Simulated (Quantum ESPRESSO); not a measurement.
# Strain and the band edges of MgS

Aim: how do the band edges of MgS move and split under small strains? The cell was relaxed beforehand at this level; its volume lies 3.6 % under that of the starting entry.

Main program and level: Quantum ESPRESSO 7.5; DFT LDA, scalar-relativistic, plane waves, GBRV ultrasoft pseudopotentials.

Most raw output is cut from this account.

### 1. The starting structure

It takes space group P6_3mc (No. 186, hexagonal). Conventional cell: a = 3.984 Å, b = 3.984 Å, c = 6.356 Å, α = 90.00°, β = 90.00°, γ = 120.00°. Nearest to Mg lie 4 S at 2.42 to 2.43 Å. Nearest to S lie 4 Mg at 2.42 to 2.43 Å. Farther neighbours and most contacts between anions are not listed.

### 2. Ground state

The self-consistent density of the unstrained cell, on which its band runs build.

File scf.in:

```
 &control
    calculation='scf',
    prefix='x',
    outdir='./tmp',
    pseudo_dir='./pseudo',
    tprnfor=.true.,
    tstress=.true.,
 /
 &system
    ibrav=0,
    nat=4,
    ntyp=2,
    ecutwfc=45.0,
    ecutrho=270.0,
    occupations='fixed',
    nbnd=18,
 /
 &electrons
    conv_thr=1.0d-12,
    mixing_beta=0.7,
    electron_maxstep=100,
 /
ATOMIC_SPECIES
 Mg     24.3050  Mg.upf
 S      32.0600  S.upf
CELL_PARAMETERS angstrom
     3.984064570    0.000000000    0.000000000
    -1.992032285    3.450301127    0.000000000
     0.000000000    0.000000000    6.356290860
ATOMIC_POSITIONS crystal
 Mg     0.666666667   0.333333333   0.496539184
 Mg     0.333333333   0.666666667   0.996539184
 S      0.333333333   0.666666667   0.378459815
 S      0.666666667   0.333333333   0.878459816
K_POINTS automatic
 6 6 4 0 0 0
```

Started as:

```
$ OMP_NUM_THREADS=1 mpirun -n 4 pw.x -nk 4 -in scf.in > scf.out
```

Run time: 13 s. Hardware: 4 MPI ranks of Arm Neoverse V1, shared host; peak memory 0.14 GiB.

Numbers from this step:

- free energy: -4064.4133 eV
- energy per atom: -1016.1033 eV
- volume per atom: 21.84 Å³
- pressure: 0.005333 GPa
- gap on the ground-state mesh: 3.349 eV

At this level the gap is 3.35 eV on the k-mesh of the self-consistent run, which can miss the band edges.

### 3. Curvature at the band edges

The curvature is taken from levels at small steps around each extremum, in 13 directions and at two step lengths.

File bands.in:

```
 &control
  verbosity = 'high'
    calculation='bands',
    prefix='x',
    outdir='./tmp',
    pseudo_dir='./pseudo',
 /
 &system
  nbnd = 26
    ibrav=0,
    nat=4,
    ntyp=2,
    ecutwfc=45.0,
    ecutrho=270.0,
    occupations='fixed',
 /
 &electrons
  diago_full_acc = .true.
  diago_thr_init = 1.0d-9
    conv_thr=1.0d-12,
    mixing_beta=0.7,
    electron_maxstep=100,
 /
ATOMIC_SPECIES
 Mg     24.3050  Mg.upf
 S      32.0600  S.upf
CELL_PARAMETERS angstrom
     3.984064570    0.000000000    0.000000000
    -1.992032285    3.450301127    0.000000000
     0.000000000    0.000000000    6.356290860
ATOMIC_POSITIONS crystal
 Mg     0.666666667   0.333333333   0.496539184
 Mg     0.333333333   0.666666667   0.996539184
 S      0.333333333   0.666666667   0.378459815
 S      0.666666667   0.333333333   0.878459816
K_POINTS crystal
 159
   0.000000000  0.000000000  0.000000000 1
   0.005072669 -0.002536334  0.000000000 1
   0.000000000  0.004393060  0.000000000 1
   0.000000000  0.000000000  0.008093081 1
   0.003586918  0.001312903  0.000000000 1
   0.003586918 -0.004899822  0.000000000 1
   0.003586918 -0.001793459  0.005722672 1
   0.003586918 -0.001793459 -0.005722672 1
      [... 151 more points cut here ...]
```

Started as:

```
$ OMP_NUM_THREADS=1 mpirun -n 4 pw.x -nk 4 -in bands.in > bands.out
```

Wall time 55 s (4 MPI ranks); peak memory 0.09 GiB; 3.6 min of CPU time.

This step gave:

| Quantity | Value |
| --- | --- |
| gap | 3.349 eV |
| least direct gap at the extrema | 3.349 eV |

Principal masses from central differences at 0.008 and 0.03 1/Å; none where several bands meet, where no mass tensor could be fitted or where the gap at the point is too small for a parabola; 0.04 and 0.08 1/Å away from Γ, extrapolated to zero step, since the plane-wave count jumps with k. Band extrema:

```
      band          point  k1   k2      k3  valleys in the zone  degeneracy  E - E_VBM (eV)  direct gap there (eV)  m1 (m_e)  m2 (m_e)  m3 (m_e)  DOS mass of one valley (m_e)  conductivity mass (m_e)  non-parabolicity (1/eV)
conduction              Γ   0    0       0                    1           1           3.349                  3.349     0.244     0.253     0.253                          0.25                     0.25                        -
conduction  (0,-0.5,0.34)   0  0.5  0.3412                    6           1           4.222                  4.905     0.353      0.39     0.971                         0.511                    0.467                        -
   valence              Γ   0    0       0                    1           1               0                  3.349      0.24      3.46      3.46                          1.42                    0.632                        -
```

The refined gap is 3.349 eV, within a few meV of the value on the ground-state mesh.

### 4. Ground state of the strained cell: uniform, +1 %

Uniform scaling of the cell gives the volume potentials and the stiffness against it.

The cell differs from the one that the last finished run ended in (a 3.984 → 4.024 Å, b 3.984 → 4.024 Å, c 6.356 → 6.420 Å).

File relax.in:

```
 &control
    calculation='relax',
    prefix='x',
    outdir='./tmp',
    pseudo_dir='./pseudo',
    tprnfor=.true.,
    tstress=.true.,
    forc_conv_thr=1.5d-04,
    etot_conv_thr=1.0d-06,
    nstep=40,
 /
 &system
    ibrav=0,
    nat=4,
    ntyp=2,
    ecutwfc=45.0,
    ecutrho=270.0,
    occupations='fixed',
    nbnd=18,
 /
 &electrons
    conv_thr=1.0d-10,
    mixing_beta=0.7,
    electron_maxstep=100,
 /
 &ions
 /
ATOMIC_SPECIES
 Mg     24.3050  Mg.upf
 S      32.0600  S.upf
CELL_PARAMETERS angstrom
     4.023905215    0.000000000    0.000000000
    -2.011952608    3.484804139    0.000000000
     0.000000000    0.000000000    6.419853769
ATOMIC_POSITIONS crystal
 Mg     0.666666667   0.333333333   0.496539184
 Mg     0.333333333   0.666666667   0.996539184
 S      0.333333333   0.666666667   0.378459815
 S      0.666666667   0.333333333   0.878459816
K_POINTS automatic
 6 6 4 0 0 0
```

Started as:

```
$ OMP_NUM_THREADS=1 mpirun -n 4 pw.x -nk 4 -in relax.in > relax.out
```

Elapsed: 30 s, on 4 MPI ranks; peak memory 0.2 GiB; 2 min of CPU time.

No atom moved by 0.005 Å in the relaxation.

### 5. Strained cell: uniform, +1 %

The levels at the band extrema in this cell.

File bands.in:

```
 &control
  verbosity = 'high'
    calculation='bands',
    prefix='x',
    outdir='./tmp',
    pseudo_dir='./pseudo',
 /
 &system
  nbnd = 23
    ibrav=0,
    nat=4,
    ntyp=2,
    ecutwfc=45.0,
    ecutrho=270.0,
    occupations='fixed',
 /
 &electrons
  diago_full_acc = .true.
  diago_thr_init = 1.0d-9
    conv_thr=1.0d-10,
    mixing_beta=0.7,
    electron_maxstep=100,
 /
 ATOMIC_SPECIES
 Mg     24.3050  Mg.upf
 S      32.0600  S.upf
CELL_PARAMETERS angstrom
     4.023905215    0.000000000    0.000000000
    -2.011952608    3.484804139    0.000000000
     0.000000000    0.000000000    6.419853769
ATOMIC_POSITIONS crystal
 Mg     0.666666667   0.333333333   0.496623600
 Mg     0.333333333   0.666666667   0.996623600
 S      0.333333333   0.666666667   0.378375399
 S      0.666666667   0.333333333   0.878375400
K_POINTS crystal
 2
   0.000000000  0.000000000  0.000000000 1
   0.000000000  0.000000000  0.000000000 1
```

Started as:

```
$ OMP_NUM_THREADS=1 mpirun -n 4 pw.x -nk 4 -in bands.in > bands.out
```

Run time: 2.3 s. Hardware: 4 MPI ranks; peak memory 0.2 GiB; 8.8 s of CPU time.

From the highest filled level of the list; bands 1 to 16 are filled. Levels at the listed points:

```
k1  k2  k3  band 14 (eV)  band 15 (eV)  band 16 (eV)  band 17 (eV)  band 18 (eV)  band 19 (eV)
 0   0   0       -0.1375       -0.1375             0         3.201          4.47         7.307
 0   0   0       -0.1375       -0.1375             0         3.201          4.47         7.307
```

### 6. Ground state of the strained cell: uniform, -1 %

The opposite sign, so that central differences cancel the even orders.

The cell differs from the one that the last finished run ended in (a 4.024 → 3.944 Å, b 4.024 → 3.944 Å, c 6.420 → 6.293 Å).

Edit relax.in of step 4 so:

```diff
@@ -31,5 +31,5 @@
 CELL_PARAMETERS angstrom
-     4.023905215    0.000000000    0.000000000
-    -2.011952608    3.484804139    0.000000000
-     0.000000000    0.000000000    6.419853769
+     3.944223924    0.000000000    0.000000000
+    -1.972111962    3.415798116    0.000000000
+     0.000000000    0.000000000    6.292727951
 ATOMIC_POSITIONS crystal
```

Started as:

```
$ OMP_NUM_THREADS=1 mpirun -n 4 pw.x -nk 4 -in relax.in > relax.out
```

Elapsed: 18 s, on 4 MPI ranks; peak memory 0.2 GiB; 70 s of CPU time.

Hardly anything moved in the relaxation; the energy changed by under 0.2 meV an atom.

### 7. Strained cell: uniform, -1 %

File bands.in:

```
 &control
  verbosity = 'high'
    calculation='bands',
    prefix='x',
    outdir='./tmp',
    pseudo_dir='./pseudo',
 /
 &system
  nbnd = 23
    ibrav=0,
    nat=4,
    ntyp=2,
    ecutwfc=45.0,
    ecutrho=270.0,
    occupations='fixed',
 /
 &electrons
  diago_full_acc = .true.
  diago_thr_init = 1.0d-9
    conv_thr=1.0d-10,
    mixing_beta=0.7,
    electron_maxstep=100,
 /
 ATOMIC_SPECIES
 Mg     24.3050  Mg.upf
 S      32.0600  S.upf
CELL_PARAMETERS angstrom
     3.944223924    0.000000000    0.000000000
    -1.972111962    3.415798116    0.000000000
     0.000000000    0.000000000    6.292727951
ATOMIC_POSITIONS crystal
 Mg     0.666666667   0.333333333   0.496487654
 Mg     0.333333333   0.666666667   0.996487654
 S      0.333333333   0.666666667   0.378511345
 S      0.666666667   0.333333333   0.878511346
K_POINTS crystal
 2
   0.000000000  0.000000000  0.000000000 1
   0.000000000  0.000000000  0.000000000 1
```

Started as:

```
$ OMP_NUM_THREADS=1 mpirun -n 4 pw.x -nk 4 -in bands.in > bands.out
```

Elapsed: 1.9 s, on 4 MPI ranks; peak memory 0.2 GiB; 7.4 s of CPU time.

From the highest filled level of the list; bands 1 to 16 are filled. Levels at the listed points:

```
k1  k2  k3  band 14 (eV)  band 15 (eV)  band 16 (eV)  band 17 (eV)  band 18 (eV)  band 19 (eV)
 0   0   0       -0.1514       -0.1514             0         3.501          4.66         7.411
 0   0   0       -0.1514       -0.1514             0         3.501          4.66         7.411
```

### 8. Ground state of the strained cell: along x, +1 %

A stretch along x gives the potentials and stresses for that axis.

The cell differs from the one that the last finished run ended in (a 3.944 → 4.024 Å, b 3.944 → 3.994 Å, c 6.293 → 6.356 Å, γ 120.0 → 120.2°).

Edit relax.in of step 6 so:

```diff
@@ -31,5 +31,5 @@
 CELL_PARAMETERS angstrom
-     3.944223924    0.000000000    0.000000000
-    -1.972111962    3.415798116    0.000000000
-     0.000000000    0.000000000    6.292727951
+     4.023905215    0.000000000    0.000000000
+    -2.011952608    3.450301127    0.000000000
+     0.000000000    0.000000000    6.356290860
 ATOMIC_POSITIONS crystal
```

Started as:

```
$ OMP_NUM_THREADS=1 mpirun -n 4 pw.x -nk 4 -in relax.in > relax.out
```

Run time: 90 s. Hardware: 4 MPI ranks; peak memory 0.2 GiB.

Step by step:

```
step  energy less that of the first step (eV)  largest force (eV/Å)
   1                                   0.0000                0.0734
   2                                  -0.0004                0.0568
   3                                  -0.0006                0.0388
   4                                  -0.0009                0.0123
   5                                  -0.0009                0.0043
   6                                  -0.0009                0.0042
   7                                  -0.0009                0.0040
   8                                  -0.0009                0.0037
```

The relaxation ends 0.2 meV an atom lower, with a largest force of 0.0037 eV/Å.

### 9. Strained cell: along x, +1 %

File bands.in:

```
 &control
  verbosity = 'high'
    calculation='bands',
    prefix='x',
    outdir='./tmp',
    pseudo_dir='./pseudo',
 /
 &system
  nbnd = 23
    ibrav=0,
    nat=4,
    ntyp=2,
    ecutwfc=45.0,
    ecutrho=270.0,
    occupations='fixed',
 /
 &electrons
  diago_full_acc = .true.
  diago_thr_init = 1.0d-9
    conv_thr=1.0d-10,
    mixing_beta=0.7,
    electron_maxstep=100,
 /
 ATOMIC_SPECIES
 Mg     24.3050  Mg.upf
 S      32.0600  S.upf
CELL_PARAMETERS angstrom
     4.023905215    0.000000000    0.000000000
    -2.011952608    3.450301127    0.000000000
     0.000000000    0.000000000    6.356290860
ATOMIC_POSITIONS crystal
 Mg     0.667282668   0.334565336   0.495992060
 Mg     0.332717332   0.665434664   0.995992060
 S      0.332466576   0.664933154   0.379006940
 S      0.667533424   0.335066846   0.879006940
K_POINTS crystal
 2
   0.000000000  0.000000000  0.000000000 1
   0.000000000  0.000000000  0.000000000 1
```

Started as:

```
$ OMP_NUM_THREADS=1 mpirun -n 4 pw.x -nk 4 -in bands.in > bands.out
```

Elapsed: 2.3 s, on 4 MPI ranks; peak memory 0.2 GiB; 8.8 s of CPU time.

From the highest filled level of the list; bands 1 to 16 are filled. Levels at the listed points:

```
k1  k2  k3  band 14 (eV)  band 15 (eV)  band 16 (eV)  band 17 (eV)  band 18 (eV)  band 19 (eV)
 0   0   0        -0.192       -0.1494             0         3.279         4.484         7.246
 0   0   0        -0.192       -0.1494             0         3.279         4.484         7.246
```

### 10. Ground state of the strained cell: along x, -1 %

The same strain reversed: the difference of the two runs gives the linear term.

The cell differs from the one that the last finished run ended in (a 4.024 → 3.944 Å, b 3.994 → 3.974 Å, γ 120.2 → 119.8°).

Edit relax.in of step 8 so:

```diff
@@ -31,4 +31,4 @@
 CELL_PARAMETERS angstrom
-     4.023905215    0.000000000    0.000000000
-    -2.011952608    3.450301127    0.000000000
+     3.944223924    0.000000000    0.000000000
+    -1.972111962    3.450301127    0.000000000
      0.000000000    0.000000000    6.356290860
```

Started as:

```
$ OMP_NUM_THREADS=1 mpirun -n 4 pw.x -nk 4 -in relax.in > relax.out
```

Wall time 76 s (4 MPI ranks); peak memory 0.2 GiB; 5 min of CPU time.

Relaxation path:

```
step  energy less that of the first step (eV)  largest force (eV/Å)
   1                                   0.0000                0.0807
   2                                  -0.0004                0.0610
   3                                  -0.0007                0.0395
   4                                  -0.0010                0.0078
   5                                  -0.0010                0.0044
   6                                  -0.0010                0.0044
   7                                  -0.0010                0.0042
   8                                  -0.0010                0.0038
```

The relaxation ends 0.2 meV an atom lower, with a largest force of 0.0038 eV/Å.

### 11. Strained cell: along x, -1 %

Edit bands.in of step 9 so:

```diff
@@ -27,10 +27,10 @@
 CELL_PARAMETERS angstrom
-     4.023905215    0.000000000    0.000000000
-    -2.011952608    3.450301127    0.000000000
+     3.944223924    0.000000000    0.000000000
+    -1.972111962    3.450301127    0.000000000
      0.000000000    0.000000000    6.356290860
 ATOMIC_POSITIONS crystal
- Mg     0.667282668   0.334565336   0.495992060
- Mg     0.332717332   0.665434664   0.995992060
- S      0.332466576   0.664933154   0.379006940
- S      0.667533424   0.335066846   0.879006940
+ Mg     0.666042275   0.332084549   0.497109529
+ Mg     0.333957725   0.667915451   0.997109529
+ S      0.334220428   0.668440857   0.377889470
+ S      0.665779572   0.331559143   0.877889471
 K_POINTS crystal
```

Started as:

```
$ OMP_NUM_THREADS=1 mpirun -n 4 pw.x -nk 4 -in bands.in > bands.out
```

The job ended after 2 s (4 MPI ranks; peak memory 0.2 GiB).

From the highest filled level of the list; bands 1 to 16 are filled. Levels at the listed points:

```
k1  k2  k3  band 14 (eV)  band 15 (eV)  band 16 (eV)  band 17 (eV)  band 18 (eV)  band 19 (eV)
 0   0   0       -0.1392        -0.093             0         3.418         4.643         7.368
 0   0   0       -0.1392        -0.093             0         3.418         4.643         7.368
```

### 12. Ground state of the strained cell: along z, +1 %

A stretch along z gives the potentials and stresses for that axis.

The cell differs from the one that the last finished run ended in (a 3.944 → 3.984 Å, b 3.974 → 3.984 Å, c 6.356 → 6.420 Å, γ 119.8 → 120.0°).

Edit relax.in of step 10 so:

```diff
@@ -31,5 +31,5 @@
 CELL_PARAMETERS angstrom
-     3.944223924    0.000000000    0.000000000
-    -1.972111962    3.450301127    0.000000000
-     0.000000000    0.000000000    6.356290860
+     3.984064570    0.000000000    0.000000000
+    -1.992032285    3.450301127    0.000000000
+     0.000000000    0.000000000    6.419853769
 ATOMIC_POSITIONS crystal
```

Started as:

```
$ OMP_NUM_THREADS=1 mpirun -n 4 pw.x -nk 4 -in relax.in > relax.out
```

Wall time 42 s (4 MPI ranks); peak memory 0.2 GiB; 2.8 min of CPU time.

The relaxation ends 0.3 meV an atom lower, with a largest force of 4.0e-4 eV/Å.

### 13. Strained cell: along z, +1 %

File bands.in:

```
 &control
  verbosity = 'high'
    calculation='bands',
    prefix='x',
    outdir='./tmp',
    pseudo_dir='./pseudo',
 /
 &system
  nbnd = 23
    ibrav=0,
    nat=4,
    ntyp=2,
    ecutwfc=45.0,
    ecutrho=270.0,
    occupations='fixed',
 /
 &electrons
  diago_full_acc = .true.
  diago_thr_init = 1.0d-9
    conv_thr=1.0d-10,
    mixing_beta=0.7,
    electron_maxstep=100,
 /
 ATOMIC_SPECIES
 Mg     24.3050  Mg.upf
 S      32.0600  S.upf
CELL_PARAMETERS angstrom
     3.984064570    0.000000000    0.000000000
    -1.992032285    3.450301127    0.000000000
     0.000000000    0.000000000    6.419853769
ATOMIC_POSITIONS crystal
 Mg     0.666666667   0.333333333   0.497713269
 Mg     0.333333333   0.666666667   0.997713269
 S      0.333333333   0.666666667   0.377285730
 S      0.666666667   0.333333333   0.877285731
K_POINTS crystal
 2
   0.000000000  0.000000000  0.000000000 1
   0.000000000  0.000000000  0.000000000 1
```

Started as:

```
$ OMP_NUM_THREADS=1 mpirun -n 4 pw.x -nk 4 -in bands.in > bands.out
```

Elapsed: 2.2 s, on 4 MPI ranks; peak memory 0.2 GiB.

From the highest filled level of the list; bands 1 to 16 are filled. Levels at the listed points:

```
k1  k2  k3  band 14 (eV)  band 15 (eV)  band 16 (eV)  band 17 (eV)  band 18 (eV)  band 19 (eV)
 0   0   0       -0.0831       -0.0831             0         3.337         4.627          7.43
 0   0   0       -0.0831       -0.0831             0         3.337         4.627          7.43
```

[end of part 1 of 2]

[Launcher and loader lines and one remark on files are left out of these logs.]

[Logs are printed without paths, hosts, clocks, repeated set-up lines and the standing remarks that a program may print on its own settings, such as how far it seeks lower states.]

[Hosts, paths, dates, database ids (printed as entryN), source tags and the programs' standing remarks are cut or masked in the printed files.]
